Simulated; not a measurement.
# The g tensor of CrCuO2, calculated

Aim: the g tensor that the resonance of CrCuO2 should show and the anisotropy of its spins, with the hyperfine coupling at the magnetic ion.

Main program and level: unnamed code; DFT, PBE+U, plane-wave PAW, PAW set soft_2, collinear spin, scalar-relativistic.

## (1) The starting structure

The structure is hexagonal, space group P6_3/mmc (No. 194). The conventional cell has a = 2.974 Å, b = 2.974 Å, c = 11.400 Å, α = 90.00°, β = 90.00°, γ = 120.00°. Cu has 2 O at 1.85 Å nearest. Cr has 6 O at 1.99 Å nearest. Nearest to O lie 1 Cu at 1.85 Å and 3 Cr at 1.99 Å. Farther neighbours and most contacts between anions are not listed.

The structure is an entry of the Crystallography Open Database.

The 2 Cr moments of the cell that is run start parallel. In a paramagnet exchange averages the ions' tensors into one line, which the cell's tensor stands for; it tells nothing where the spins pair up instead.

## (2) The main run

One collinear run gives the spin density, also at the nuclei; a second pass then couples the two spin channels by spin-orbit coupling for several directions of the moment, which gives orbital moments and direction energies. U = 3.5 eV on Cr is meant to offset the tendency of semilocal functionals to spread the spin.

Input file input.yaml:

```yaml
crystal:
  lattice:
    - [2.974, 0.0, 0.0]
    - [-1.487, 2.5755595509, 0.0]
    - [0.0, 0.0, 11.4]
  atoms:
    - { symbol: Cu, position: [0.6666666667, 0.3333333333, 0.75] }
    - { symbol: Cu, position: [0.3333333333, 0.6666666667, 0.25] }
    - { symbol: Cr, position: [0.0, 0.0, 0.5], spin: 3.0 }
    - { symbol: Cr, position: [0.0, 0.0, 0.0], spin: 3.0 }
    - { symbol: O, position: [0.6666666667, 0.3333333333, 0.9119] }
    - { symbol: O, position: [0.3333333333, 0.6666666667, 0.4119] }
    - { symbol: O, position: [0.6666666667, 0.3333333333, 0.5881] }
    - { symbol: O, position: [0.3333333333, 0.6666666667, 0.0881] }
magnetization:
  spin_polarized: true
kpoints:
  mp_grid: { grid: [7, 7, 2] }
scf:
  lower_state_search: "off"
  occupations: { method: fermi_dirac, width: 0.01 }
hamiltonian:
  xc: pbe
  hubbard: [{ species: Cr, l: d, u_eff: 3.5 }]
output:
  efg:
    contact_densities: true
    quadrupole_moments_barn: { Cu: -0.22, Cr: -0.15, O: -0.02558 }
  forces: true
  eigenstates:
    nscf_kmesh: { grid: [7, 7, 2] }
    top_band: c48
    magnetocrystalline_anisotropy:
      directions:
# [... lines on directions and stored grids left out ...]
```

Command:

```bash
> dft run input.yaml --threads 2 --pin off --max-ram 5120MiB --backend cpu --events-out ev --progress --plain --runs-dir out
```

Numbers of over 12 decimals in the logs are rounded to 6 here.

What it wrote:

```text
[...]
Engine: dft, x86_64-unknown-linux-gnu
Pseudopotentials: kind: paw
Pseudopotential: Cu, paw, valence charge 19, recommended cutoff 420 eV (normal), Cu.paw
Pseudopotential: Cr, paw, valence charge 14, recommended cutoff 420 eV (normal), Cr.paw
Pseudopotential: O, paw, valence charge 6, recommended cutoff 420 eV (normal), O.paw
Functional definition: PBE
  parameter kappa = 0.804
  parameter beta = 0.066725
  exchange = pbe_x(kappa = kappa, mu = beta*pi^2/3)
  correlation = pbe_c(beta = beta)
Crystal: 8 atoms, lattice volume = 87.321 Å³
Basis set: ecut = 420 eV, 1683 PW (Γ), exchange–correlation on 40×40×160 points (8 copies of the dense FFT grid, shifted against one another)
Bands: 58, of which v1, the nominal top of the filled ones, is band 45 counted from 1 (44 counted from 0)
Symmetry: 24 space group operations
Space group: P63/mmc (ITA 194), of the structure as read, at distance tolerance 4.4e-5 Å
Magnetic group: BNS 194.263 (UNI 1493), of the structure as read, at distance tolerance 4.4e-5 Å
k-points: 16 of 98
Non-local potential: Cu, projectors of the file, l = 0: 3, l = 1: 2, l = 2: 3, l = 3: 1
Non-local potential: Cr, projectors of the file, l = 0: 3, l = 1: 2, l = 2: 3, l = 3: 1
Non-local potential: O, projectors of the file, l = 0: 2, l = 1: 2, l = 2: 1
PAW form: soft (Blöchl's): semilocal exchange-correlation on the pseudo side does not see the compensation charge
PAW one-centre angular grid: Cu, 590 points (default); XC on 64 Gauss nodes
PAW one-centre angular grid: Cr, 590 points (default); XC on 64 Gauss nodes
PAW one-centre angular grid: O, 110 points (default); XC on 64 Gauss nodes
Initial density: superposition of atomic densities (chi_scale 0.1, normalization cell, long waves kept (reshape's long-wave potential 0.32 eV rms))
Starting moments: Σ|m| = 6 μB on 2 of 8 sites
Initial wavefunctions: pseudopotential atomic-orbital guess
Functional: x = pbe(κ = 0.804, μ = 0.219515), c = pbe(β = 0.066725)
iter 1 solved again at ethr=2.88e-3 eV; its pass at ethr=3.10e-3 eV (dr2=2.59e0 eV) is discarded
SCF iter   1: F=—  HF=-22270.433724 eV  |F-HF|=—  |Δ(HF+E_count)|=         —  Δρ=5.00e-2 (↑4.32e-2 ↓5.00e-2)  dr2=2.60e0  dr2_m=1.05e0  M=6.000 μB ∫|m|=6.781 μB  β_m=0.30  ethr=2.88e-3  ⟨swp⟩=1.1  Hψ=7806  notcnv=0
preconditioner: auto → Resta (q_TF=auto, 2.742 Å⁻¹)  ε∞=8.8  [insulator: Δε(μ)=0.548 eV  Ē_g=10.851 eV  σ=0.010 eV  W_gap=1.00  n_scr=38 (ndim 8)  ℏωp=30.3 eV  f_vac=0.000  D(μ)=0.00/eV (n_scr^D=0)  ε∞_Penn≈8.8]
spin=Collinear: Resta preconditioning applied to the charge; magnetization (m = ρ↑ − ρ↓) channel mixes plain (no charge-response kernel on spin).
SCF iter   2: F=—  HF=-22271.585822 eV  |F-HF|=—  |Δ(HF+E_count)|=    1.15e0  Δρ=3.55e-2 (↑3.55e-2 ↓3.47e-2)  dr2=9.29e-1  dr2_m=6.18e-1  M=6.000 μB ∫|m|=6.777 μB  β_m=0.30  ethr=2.88e-3  ⟨swp⟩=2.0  Hψ=2605  notcnv=0  defer=1
SCF iter   3: F=—  HF=-22272.331790 eV  |F-HF|=—  |Δ(HF+E_count)|=   7.46e-1  Δρ=2.51e-2 (↑2.51e-2 ↓2.20e-2)  dr2=3.25e-1  dr2_m=3.36e-1  M=6.000 μB ∫|m|=6.749 μB  β_m=0.30  ethr=1.03e-3  ⟨swp⟩=2.2  Hψ=2784  notcnv=0  defer=182
Mixer restart at iter 3: flushing history
spin-set hold released at iteration 3 (the charge has settled, or the pull on large starting moments outlasts its swing): the magnetisation degrees of freedom join the quasi-Newton model from the next iteration; the mixer history was flushed
SCF iter   4: F=—  HF=-22272.699738 eV  |F-HF|=—  |Δ(HF+E_count)|=   3.68e-1  Δρ=1.82e-2 (↑1.82e-2 ↓1.63e-2)  dr2=2.42e-1  dr2_m=1.59e-1  M=6.000 μB ∫|m|=6.687 μB  β_m=0.65  ethr=3.61e-4  ⟨swp⟩=2.0  Hψ=1904  notcnv=0  defer=182
SCF iter   5: F=—  HF=-22273.206549 eV  |F-HF|=—  |Δ(HF+E_count)|=   5.07e-1  Δρ=1.24e-2 (↑1.24e-2 ↓1.20e-2)  dr2=3.23e-1  dr2_m=3.29e-3  M=6.000 μB ∫|m|=6.487 μB  β_m=0.50  ethr=2.69e-4  ⟨swp⟩=2.4  Hψ=3794  notcnv=0  defer=184
SCF iter   6: F=—  HF=-22273.123359 eV  |F-HF|=—  |Δ(HF+E_count)|=   8.32e-2  Δρ=4.15e-3 (↑3.16e-3 ↓4.15e-3)  dr2=2.23e-2  dr2_m=4.44e-3  M=6.000 μB ∫|m|=6.468 μB  β_m=0.63  ethr=2.69e-4  ⟨swp⟩=2.4  Hψ=3333  notcnv=0  defer=179
SCF iter   7: F=—  HF=-22273.125023 eV  |F-HF|=—  |Δ(HF+E_count)|=   1.66e-3  Δρ=2.54e-3 (↑2.54e-3 ↓8.10e-4)  dr2=9.87e-3  dr2_m=1.48e-3  M=6.000 μB ∫|m|=6.423 μB  β_m=0.61  ethr=2.47e-5  ⟨swp⟩=2.4  Hψ=3034  notcnv=0  defer=181
SCF iter   8: F=—  HF=-22273.124701 eV  |F-HF|=—  |Δ(HF+E_count)|=   3.22e-4  Δρ=6.05e-4 (↑5.74e-4 ↓6.05e-4)  dr2=1.04e-3  dr2_m=5.72e-5  M=6.000 μB ∫|m|=6.396 μB  β_m=0.81  ethr=1.10e-5  ⟨swp⟩=2.2  Hψ=2577  notcnv=0  defer=181
SCF iter   9: F=—  HF=-22273.124703 eV  |F-HF|=—  |Δ(HF+E_count)|=   2.02e-6  Δρ=3.08e-4 (↑3.08e-4 ↓2.00e-4)  dr2=2.01e-4  dr2_m=8.13e-6  M=6.000 μB ∫|m|=6.385 μB  β_m=0.87  ethr=1.15e-6  ⟨swp⟩=2.5  Hψ=2749  notcnv=0  defer=181
SCF iter  10: F=—  HF=-22273.124691 eV  |F-HF|=—  |Δ(HF+E_count)|=   1.19e-5  Δρ=9.36e-5 (↑8.13e-5 ↓9.36e-5)  dr2=1.61e-5  dr2_m=2.05e-7  M=6.000 μB ∫|m|=6.381 μB  β_m=0.94  ethr=2.23e-7  ⟨swp⟩=2.0  Hψ=2543  notcnv=0  defer=181
SCF iter  11: F=—  HF=-22273.124692 eV  |F-HF|=—  |Δ(HF+E_count)|=   6.52e-7  Δρ=5.55e-5 (↑5.55e-5 ↓5.15e-5)  dr2=6.48e-6  dr2_m=5.47e-8  M=6.000 μB ∫|m|=6.382 μB  β_m=0.88  ethr=1.79e-8  ⟨swp⟩=2.0  Hψ=2391  notcnv=0  defer=181
SCF iter  12: F=—  HF=-22273.124691 eV  |F-HF|=—  |Δ(HF+E_count)|=   1.16e-6  Δρ=1.78e-5 (↑1.78e-5 ↓8.88e-6)  dr2=3.34e-7  dr2_m=5.14e-8  M=6.000 μB ∫|m|=6.382 μB  β_m=0.93  ethr=7.20e-9  ⟨swp⟩=2.0  Hψ=2479  notcnv=0  defer=181
SCF iter  13: F=-22273.124691 eV  HF=-22273.124691 eV  |F-HF|=4.68e-8  |Δ(HF+E_count)|=   9.51e-8  Δρ=7.01e-6 (↑7.01e-6 ↓5.91e-6)  dr2=8.13e-8  dr2_m=4.88e-9  M=6.000 μB ∫|m|=6.382 μB  ethr=1.11e-10  ⟨swp⟩=12.8  Hψ=11067  notcnv=0
SCF 1 converged in 13 iterations: F = -22273.124691 eV  dr2 = 8.13e-8
  greatest PAW one-centre occupation: 1.000 electrons in one spin orbital (limit 2), on the Cu atom at site 1 (counted from 0), in its partial waves of l = 0
NSCF: frozen V_eff on 16 k-points
Magnetocrystalline anisotropy: 0 of 16 k-points coupled
Magnetocrystalline anisotropy: 16 of 16 k-points coupled
SCF converged after 13 iterations
Magnetization: 6.0000 μB (48.0000 up, 42.0000 down)
Absolute magnetization: 6.3839 μB (∫|ρ↑−ρ↓|, with the PAW one-centre terms)
Spin contamination: 0.0659 ħ² per cell (⟨S²⟩ above its minimum at these occupations)
Per-site moments (μB) at R_I (Å): [(-0.00771832, 0.761335), (-0.00771832, 0.761335), (2.484396, 0.820546), (2.484396, 0.820546), (-0.032311, 0.761335), (-0.032311, 0.761335), (-0.032311, 0.761335), (-0.032311, 0.761335)]
Free energy (F): -22273.124691 eV
Harris-Foulkes:  -22273.124691 eV  (|F-HF|=4.68e-8)
Internal energy: -22273.124691 eV  (E = F + TS)
E sigma→0 (E₀):  -22273.124691 eV
Fermi energy:    12.289563 eV
[...]
--- Forces (eV/Å), atoms counted from 1 ---
  atom   1  Cu     0.00000000     0.00000000    -0.00000000
  atom   2  Cu     0.00000000    -0.00000000     0.00000000
  atom   3  Cr     0.00000000     0.00000000     0.00000000
  atom   4  Cr     0.00000000     0.00000000     0.00000000
  atom   5  O      0.00000000    -0.00000000    -0.20841076
  atom   6  O      0.00000000     0.00000000    -0.20841076
  atom   7  O      0.00000000    -0.00000000     0.20841076
  atom   8  O      0.00000000     0.00000000     0.20841076
  max |Σ_I F_I| component: 5.55e-17 eV/Å
--- PAW observables at the nuclei: V_zz in 10²¹ V/m², potentials from the cell's mean, atoms counted from 1 ---
  atom   1  Cu V_zz =    -5.225103   η = 0.0000   by run symmetry: allowed   C_q = +27.7953 MHz
            electrostatic potential = -3757.865283 V   contact ρ = 147558.386516 e/Å³   contact ρ_s (e/Å³): all electrons +1.425462, valence +1.375222
  atom   2  Cu V_zz =    -5.225103   η = 0.0000   by run symmetry: allowed   C_q = +27.7953 MHz
            electrostatic potential = -3757.865283 V   contact ρ = 147558.386516 e/Å³   contact ρ_s (e/Å³): all electrons +1.425462, valence +1.375222
  atom   3  Cr V_zz =    +1.909973   η = 0.0000   by run symmetry: allowed   C_q = -6.9274 MHz
            electrostatic potential = -2859.183537 V   contact ρ = 76322.517400 e/Å³   contact ρ_s (e/Å³): all electrons -1.780284, valence +3.773419
  atom   4  Cr V_zz =    +1.909973   η = 0.0000   by run symmetry: allowed   C_q = -6.9274 MHz
            electrostatic potential = -2859.183537 V   contact ρ = 76322.517400 e/Å³   contact ρ_s (e/Å³): all electrons -1.780284, valence +3.773419
[...]
atom   7  O  V_zz =    +3.043250   η = 0.0000   by run symmetry: allowed   C_q = -1.8823 MHz
            electrostatic potential = -625.309045 V   contact ρ = 2155.982667 e/Å³   contact ρ_s (e/Å³): all electrons -0.211481, valence -0.261032
  atom   8  O  V_zz =    +3.043250   η = 0.0000   by run symmetry: allowed   C_q = -1.8823 MHz
            electrostatic potential = -625.309045 V   contact ρ = 2155.982667 e/Å³   contact ρ_s (e/Å³): all electrons -0.211481, valence -0.261032
--- Band table (eV; the first three rows and the last of 32) ---
[...]
Occupation matrices written to <dir>
```

The job ended after 70 s (2 threads of Intel Xeon Platinum 8488C (Sapphire Rapids), shared host; peak memory 0.64 GiB).

The cell carries 6.00 μB, S = 3/2 on each ion. Cr (atom 3) has 6 O at 1.99 Å round it and 2.48 μB in its sphere.

From the anisotropy table, summed over the spheres:

```tsv
direction	energy (meV)	orbital moment (μB)	on atom 3 (μB)
[1 0 0]	0.0000	-0.0609	-0.0314
[0 1 0]	0.0000	-0.0609	-0.0314
[0 0 1]	-0.1086	-0.0577	-0.0315
[1 1 0]	0.0000	-0.0609	-0.0314
[1 0 1]	-0.0543	-0.0593	-0.0314
[0 1 1]	-0.0543	-0.0593	-0.0314
[1 1 1]	-0.0362	-0.0599	-0.0314
```

With g(n) = 2.0023 + L(n)/S, L and S summed over the cell's ions (S = 3), fitted to a symmetric tensor and averaged over the point group, the principal values are:

```tsv
g	axis x	axis y	axis z
1.9820	1.00	0.00	0.00
1.9820	0.00	1.00	0.00
1.9831	0.00	0.00	1.00
```

The direction energies per ion, fitted to a tensor and divided by S(S − 1/2), give D = -0.292 cm⁻¹ (-8.75 GHz).

Contact couplings, A_iso = (4μ₀/3h) μB g_N μN ρ_s(0)/2S, with the ion's S:

```tsv
atom	nucleus	atoms with this value	A_iso (MHz)
1	⁶³Cu	2	83.4
3	⁵³Cr	2	22.2
5	¹⁷O	4	6.3
```

The ion's own value rests on core polarisation and comes out too small in this program at this level.

## (3) Levels and settings side by side

No level is known beforehand to be right for these quantities, so the functional, U and numerical settings are varied. All functionals run on PAW datasets made for PBE.

Times are on 2 threads of Intel Xeon Platinum 8488C (Sapphire Rapids), shared host.

```tsv
run	mesh	time	moment (μB)	g₁	g₂	g₃	D (MHz)	A_iso ⁵³Cr (MHz)	A_iso ⁶³Cu (MHz)
PBE+U Cr 3.5 eV	7×7×2	70 s	3.00	1.9820	1.9820	1.9831	-8750	22.2	83.4
PBE	7×7×2	78 s	3.00	1.9830	1.9830	1.9846	-7574	20.7	124.1
PBE+U Cr 3.5 eV, smearing 0.05 eV	7×7×2	82 s	3.00	1.9820	1.9820	1.9831	-8750	22.2	83.4
PBEsol+U Cr 3.5 eV	7×7×2	86 s	3.00	1.9809	1.9809	1.9821	-8072	22.1	86.8
```

## (4) A run with a fault

One setting is now spoilt on purpose, to see whether the program objects and how far the results move.

input.yaml: that of step 2 with these lines changed.

```diff
@@ -22,4 +22,3 @@
 hamiltonian:
-  xc: pbe
-  hubbard: [{ species: Cr, l: d, u_eff: 3.5 }]
+  xc: hse06
 output:
```

What it wrote:

```text
Error: output.eigenstates.magnetocrystalline_anisotropy with hamiltonian.xc: <hybrid> — how exact exchange answers the magnetisation across the run's that the coupling raises is not made; drop magnetocrystalline_anisotropy, or use a semilocal functional
```

It took 0.04 s on 2 threads; peak memory 0.042 GiB.

The program refused the input. The fault: the pass isn't served under hybrids. The fix: run the pass with a semilocal functional, with U if needed.

## (5) Outcome

```json
{
  "spin": "S = 3/2 on Cr (as for Cr³⁺ d³), 6 O at 1.99 Å",
  "g": "⊥ 1.9820, ∥ 1.9831",
  "D": "-0.292 cm⁻¹ (-8.75 GHz)",
  "A_iso on Cu, atom 1": "83.4 MHz (⁶³Cu)",
  "A_iso on Cr, atom 3": "22.2 MHz (⁵³Cr)",
  "A_iso on O, atom 5": "6.3 MHz (¹⁷O), unsettled: 0.9 to 8.1 over the runs"
}
```

In words: As a paramagnet of local spins, CrCuO2 has S = 3/2 on each ion and g = ⊥ 1.9820, ∥ 1.9831, with D = -0.292 cm⁻¹ (-8.75 GHz) (PBE+U Cr 3.5 eV); the run puts the contact coupling on Cr at 22 MHz. The shift is negative: in a shell less than half full the orbital moment opposes the spin. D < 0: the spin prefers the main axis. The mean g shift is -0.019 at U = 0 eV and -0.020 at U = 3.5 eV. The run with smearing 0.05 eV moves g by less than 0.0001. Over the levels the principal g values move by up to 0.0025. Over the levels whose D holds up it spans -0.292 cm⁻¹ (-8.75 GHz) to -0.253 cm⁻¹ (-7.57 GHz). Orbital moments are counted in the atomic spheres alone. The contact coupling of a d ion comes from core polarisation, which the runs underestimate, at times by more than half, by the functional and perhaps by the program's treatment of the core; the orbital part of the hyperfine coupling isn't included. The parallel pattern is a device, not a claim about the crystal's order. In it the couplings also hold the fields sent by neighbouring ions, which cancel in part in other patterns, so they aren't those of a dilute ion. In a concentrated magnet the direction energies also hold anisotropic exchange, and the dipolar anisotropy, which can be as large as this, is left out, so the crystal's easy axis can differ.

[Logs are printed without paths, hosts, clocks, repeated set-up lines and the standing remarks that a program may print on its own settings, such as how far it seeks lower states.]

[Hosts, paths, dates, database ids (printed as entryN), source tags and the programs' standing remarks are cut or masked in the printed files.]

[A later check with an all-electron program, on Mn²⁺ in one crystal, gave about the same coupling, so for Mn the shortfall against experiment is probably not the program's treatment of the core; other ions were not checked so.]
